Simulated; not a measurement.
# MoS2: second-harmonic generation and kin

How strongly does MoS2 double the frequency of light?

Method: DFT, PBE, plane-wave PAW, default files, scalar-relativistic, independent-particle optical response without local fields.

### Step 1. The structure

Symmetry: R3m, No. 160, trigonal system. Conventional cell: a = 3.160 Å, b = 3.160 Å, c = 18.450 Å, α = 90.00°, β = 90.00°, γ = 120.00°. Nearest to Mo lie 6 S at 2.39 Å. Nearest to S lie 3 Mo at 2.39 Å. Nearest to S lie 3 Mo at 2.39 Å. Farther neighbours and most contacts between anions are not listed.

### Step 2. Ground state and bands

First the ground state: is it a metal or has it a gap?

This step: DFT, PBE, plane-wave PAW, default files, scalar-relativistic, ground state.

input.yaml

```yaml
crystal:
  lattice:
    - [1.58, 0.9122134253, 6.15]
    - [-1.58, 0.9122134253, 6.15]
    - [0.0, -1.8244268506, 6.15]
  atoms:
    - { symbol: Mo, position: [0.0, 0.0, 0.0] }
    - { symbol: S, position: [0.417, 0.417, 0.417] }
    - { symbol: S, position: [0.25, 0.25, 0.25] }
kpoints:
  mp_grid: { grid: [8, 8, 8] }
  band_path:
    path:
      - [[0.0, 0.0, 0.0], [0.5, 0.0, 0.0], [0.5, 0.18133401, -0.18133401]]
      - [[0.81866599, 0.5, 0.18133401], [0.5, 0.5, 0.5], [0.0, 0.0, 0.0], [0.340667, 0.0, -0.340667]]
      - [[0.659333, 0.340667, 0.0], [0.5, 0.5, 0.0], [0.659333, 0.659333, 0.18133401], [0.5, 0.5, 0.5]]
      - [[0.5, 0.0, 0.0], [0.81866599, 0.340667, 0.340667]]
    npoints: 6
scf:
  occupations: { method: fermi_dirac, width: 0.05 }
  n_extra_bands: 7
hamiltonian:
  xc: pbe
  pseudopotentials: { kind: paw }
output:
  forces: true
  stress: true
  populations: true
  write_bands: true
  write_density: true
  write_potential: true
  elf: true
  volumetric_format: npy
```

Launch:

```
> dft run input.yaml --threads 4 --pin off --max-ram 8192MiB --backend cpu --events-out ev --progress --plain --runs-dir out
```

Numbers of over 12 decimals in the logs are rounded to 6 here.

The log of the run:

```text
[...]
Crystal: 3 atoms, lattice volume = 53.184 Å³
Basis set: ecut = 420 eV, 1011 PW (Γ), FFT grids on a1−a2, a2, −a2+a3, exchange–correlation on 48×90×48 points (8 copies of the dense FFT grid, shifted against one another)
Bands: 20, of which v1, the nominal top of the filled ones, is band 13 counted from 1 (12 counted from 0)
[...]
Space group: R3m (ITA 160), of the structure as read, at distance tolerance 3.8e-5 Å
k-points: 65 of 512 (time reversal used)
[...]
preconditioner: auto → none  [insulator: Δε(μ)=1.031 eV  Ē_g=10.568 eV  σ=0.050 eV  W_gap=1.00  n_scr=16 (ndim 8)  ℏωp=21.6 eV  f_vac=0.016  D(μ)=0.00/eV (n_scr^D=0)  ε∞_Penn≈5.2]
[...]
SCF 1 converged in 8 iterations: F = -6762.752188 eV  dr2 = 5.60e-9
[...]
SCF converged after 8 iterations
Free energy (F): -6762.752188 eV
[...]
Fermi energy:    11.532788 eV
[...]
```

Run time: 4.5 s. Hardware: 4 threads of Intel Xeon Platinum 8488C (Sapphire Rapids), shared host; peak memory 0.49 GiB.

This step gave:

- free energy: -6762.7522 eV
- Fermi energy: 11.53 eV
- gap by band count: 1.025 eV
- electrons: 26
- symmetry operations: 6
- pressure: 5.354 GPa
- volume: 53.18 Å³
- gap on the path: 0.9296 eV
- least direct gap on the path: 1.721 eV

There is a gap, 0.93 eV on the path. The cell is left with a pressure of 5.4 GPa and forces up to 0.52 eV/Å, as it stands unrelaxed at this level.

### Step 3. Spectrum

The spectrum is a sum over vertical transitions between filled and empty bands at the fixed density, so many empty bands are needed.

This step: DFT, PBE, plane-wave PAW, default files, scalar-relativistic, independent-particle optical response without local fields.

input.yaml, the sections that differ from step 2:

```yaml
kpoints:
  mp_grid: { grid: [8, 8, 8] }
scf:
  occupations: { method: fixed }
output:
  optics:
    e_range: [0, 22]
    de: 0.05
    sigma: 0.15
    nscf_kmesh: { grid: [12, 12, 12] }
    bands: { spectra_wanted_up_to: 22 }
# crystal, hamiltonian: as in step 2
```

The log of the run:

```text
basis.fft_grid_basis auto: the FFT boxes are laid along the combinations [[1, 0, -1], [0, 1, -1], [0, 0, 1]] of the cell's own vectors, 3.160, 3.160 and 6.415 Å long. The dense box has 24×24×45 points. Along the cell's own vectors, as sized, it would have 45×45×45, 3.52 times as many. Of the 6 symmetry operations that the crystal satisfies within crystal.symmetry.tolerance (time reversal apart; of a slab, those that  [...]
[...]
Crystal: 3 atoms, lattice volume = 53.184 Å³
Basis set: ecut = 420 eV, 1011 PW (Γ), FFT grids on a1−a3, a2−a3, a3
Bands: 17, of which v1, the nominal top of the filled ones, is band 13 counted from 1 (12 counted from 0)
Symmetry: 6 space group operations
[...]
k-points: 65 of 512 (time reversal used)
[...]
SCF iter   1: F=—  HF=-6762.745796 eV  |F-HF|=—  |Δ(HF+E_count)|=         —  Δρ=5.53e-3  dr2=3.89e-3  ethr=1.77e-3  ⟨swp⟩=4.9  Hψ=5206  notcnv=0  defer=122
[...]
SCF iter  11: F=-6762.752204 eV  HF=-6762.752204 eV  |F-HF|=1.82e-12  |Δ(HF+E_count)|=  3.46e-11  Δρ=5.09e-8  dr2=2.64e-12  ethr=1.00e-12  ⟨swp⟩=4.7  Hψ=3809  notcnv=0
SCF 1 converged in 11 iterations: F = -6762.752204 eV  dr2 = 2.64e-12
[...]
NSCF: frozen V_eff on 189 k-points
[...]
output.optics: what the bands over the 45 summed would add to eps1, eps2 and the energy-loss function is held between a lower and an upper bound (9 Lanczos steps). eps1, eps2 and their loss function (loss_summed_bands) are given on every row as the summed bands alone make them. Along an axis, on a row where the two bounds hold the loss function to about 1 % of the greater of itself and 0.5 % of |1/eps|, its cell (loss_completed) is given, with the completed eps1 and eps2 that it is formed of (a cell that is left empty reads nan in the table and null in the record). The two bounds hold it so along every axis on all 441 rows up to 22.000 eV. [rest of the remark cut]
SCF converged after 11 iterations
Free energy (F): -6762.752204 eV
[...]
Internal energy: -6762.752204 eV  (E = F + TS)
E sigma→0 (E₀):  -6762.752204 eV
Fermi energy:    11.094671 eV
[...]
--- Band table (eV; the first three rows and the last of 65) ---
  k-point 0: bands = [... 9 lower, 8.7431, 8.7431, 9.8204, 9.9177, 13.1093, 13.1093, 13.5304, 13.5304]
  k-point 1: bands = [... 9 lower, 8.0134, 8.3894, 9.8095, 10.0712, 12.8544, 13.0638, 13.2761, 13.5001]
  k-point 2: bands = [... 9 lower, 7.7241, 8.4901, 9.4167, 9.5586, 12.3243, 12.8565, 13.6699, 14.1254]
  k-point 64: bands = [... 9 lower, 7.5934, 8.7704, 8.7704, 11.0947, 13.2047, 13.2047, 13.3971, 13.3971]
```

Run time: 48 s. Hardware: 4 threads; peak memory 1.6 GiB.

In the SCF lines HF is the Harris–Foulkes energy and dr2 the Hartree energy of the density residual, in eV; the loop may stop once dr2 is under the threshold and the program's other checks hold. Hψ counts applications of the Hamiltonian.

Numbers from this step:

```
electronic dielectric constant ε∞, mean over x, y and z (by symmetry where fewer were run)                                                          : 13.92
absorption onset, first axis (α over 10⁴ cm⁻¹, or the direct gap if that lies higher)                                                               : 1.709 eV
main peak of Im epsilon, first axis                                                                                                                 : 2.868 eV
photocurrent from vertical transitions in a film 500 nm thick on a perfect mirror (two passes), AM1.5G, no front reflection, all carriers collected : 22.21 mA/cm²
least direct gap on the mesh                                                                                                                        : 1.709 eV
bands summed                                                                                                                                        : 45
spectra valid up to                                                                                                                                 : 30.39 eV
program's estimate of the k-sum error in Im epsilon                                                                                                 : 0.12 %
electrons in the f-sum                                                                                                                              : 21.02
```

The Im ε has structure finer than the step of the table below, so its rows give means over 1 eV, whole bins alone (the curve runs from 0 to 22 eV). Peaks (eV: height): E ∥ x or y 2.9: 33.5, 10.4: 6.13; E ∥ z 5.8: 20.9, 8.6: 9.06.

Table of Im ε by photon energy; means over each step:

```tsv
photon energy (eV)	E ∥ x or y	E ∥ z
1	0.00935	0
2	8.08	0.680
3	25.3	4.63
4	14.7	5.52
5	12.5	15.8
6	8.12	14.7
7	5.42	5.09
8	3.04	5.90
9	2.55	7.99
10	4.95	7.72
11	4.91	4.15
12	4.10	4.14
13	2.77	2.78
14	2.41	2.23
15	1.79	1.31
16	1.20	1.00
17	0.869	0.663
18	0.580	0.470
19	0.377	0.345
20	0.296	0.301
21	0.234	0.232
```

### Step 4. Second-order susceptibility

Perturbation theory gives the static χ(2) as a third derivative of the energy, with local fields and without empty bands; it vanishes with a centre of inversion.

This step: DFT, PBE, plane-wave PAW, default files, scalar-relativistic, static second-order response by perturbation theory.

input.yaml, the sections that differ from step 3:

```yaml
dielectric:
  raman: true
# crystal, kpoints, scf, hamiltonian: as in step 3
# output: removed
```

The log of the run:

```text
[...]
Crystal: 3 atoms, lattice volume = 53.184 Å³
Basis set: ecut = 420 eV, 1011 PW (Γ), exchange–correlation on 90×90×90 points (8 copies of the dense FFT grid, shifted against one another)
Bands: 17, of which v1, the nominal top of the filled ones, is band 13 counted from 1 (12 counted from 0)
[...]
k-points: 150 of 512 (irreducible under 2 space group operations, time reversal used)
[...]
SCF 1 converged in 10 iterations: F = -6762.752188 eV  dr2 = 1.48e-11
[...]
DFPT response loops at Γ: preconditioner auto → Resta (q_TF=auto, 2.422 Å⁻¹)  ε∞=7.7 (no band partly filled); β = 1.00, the filter's whole step (`scf.mixing.beta` (0.50) is not read by the response loops at its default; to damp them type it under 1.00, their step now; it binds the ground state too); Broyden in place of MSR1
[...]
Bands: 14, of which v1, the nominal top of the filled ones, is band 13 counted from 1 (12 counted from 0)
k-points: 182 of 1728 (time reversal used)
[...]
SCF 1 converged in 7 iterations: F = -6762.746816 eV  dr2 = 3.47e-11
[...]
SCF converged after 10 iterations
Free energy (F): -6762.752188 eV
[...]
Fermi energy:    11.094676 eV
[...]
ε∞ (high-frequency dielectric tensor):
[...]
solved inside a basis spanned on kpoints, on 12×12×12 k-points: ε∞ is read to err by 5.6e-2, Z* by 1.5e-2 e (field_mesh: kpoints solves on kpoints); Z* is corrected for what the basis lacks
[...]
```

Elapsed: 5.6 min, on 4 threads; peak memory 2 GiB.

This step gave:

```
largest chi(2) component at low energy : 25.13 pm/V
```

Static second-order susceptibility; symmetry ties some of these components together. Chi2, by row:

```tsv
component	χ(2) (pm/V)	d (pm/V)
xxy	-8.25	-4.12
xxz	-6.8	-3.4
yyy	8.25	4.12
yyz	-6.8	-3.4
zzz	-25.13	-12.57
```

### Step 5. Results

```json
{"gap on the path": "0.930 eV", "least direct gap on the path": "1.72 eV", "electronic dielectric constant ε∞, mean over x, y and z (by symmetry where fewer were run) (independent particles)": "13.9", "absorption onset, first axis (α over 10⁴ cm⁻¹, or the direct gap if that lies higher)": "1.71 eV", "main peak of Im epsilon, first axis": "2.87 eV", "photocurrent from vertical transitions in a film 500 nm thick on a perfect mirror (two passes), AM1.5G, no front reflection, all carriers collected": "22.2 mA/cm²", "largest chi(2) component at low energy (second-order susceptibility)": "25.1 pm/V"}
```

The largest component at low energy is 25.1 pm/V. In the base spectrum excitons and phonon-assisted transitions are missing, and so are local fields; PBE gaps are as a rule too small, which pulls the onset down and ε∞ up. In the base run ε includes the program's bounded estimate of what the bands above those summed add.

[Logs are printed without paths, hosts, clocks, repeated set-up lines and the standing remarks that a program may print on its own settings, such as how far it seeks lower states.]

[Hosts, paths, dates, database ids (printed as entryN), source tags and the programs' standing remarks are cut or masked in the printed files.]
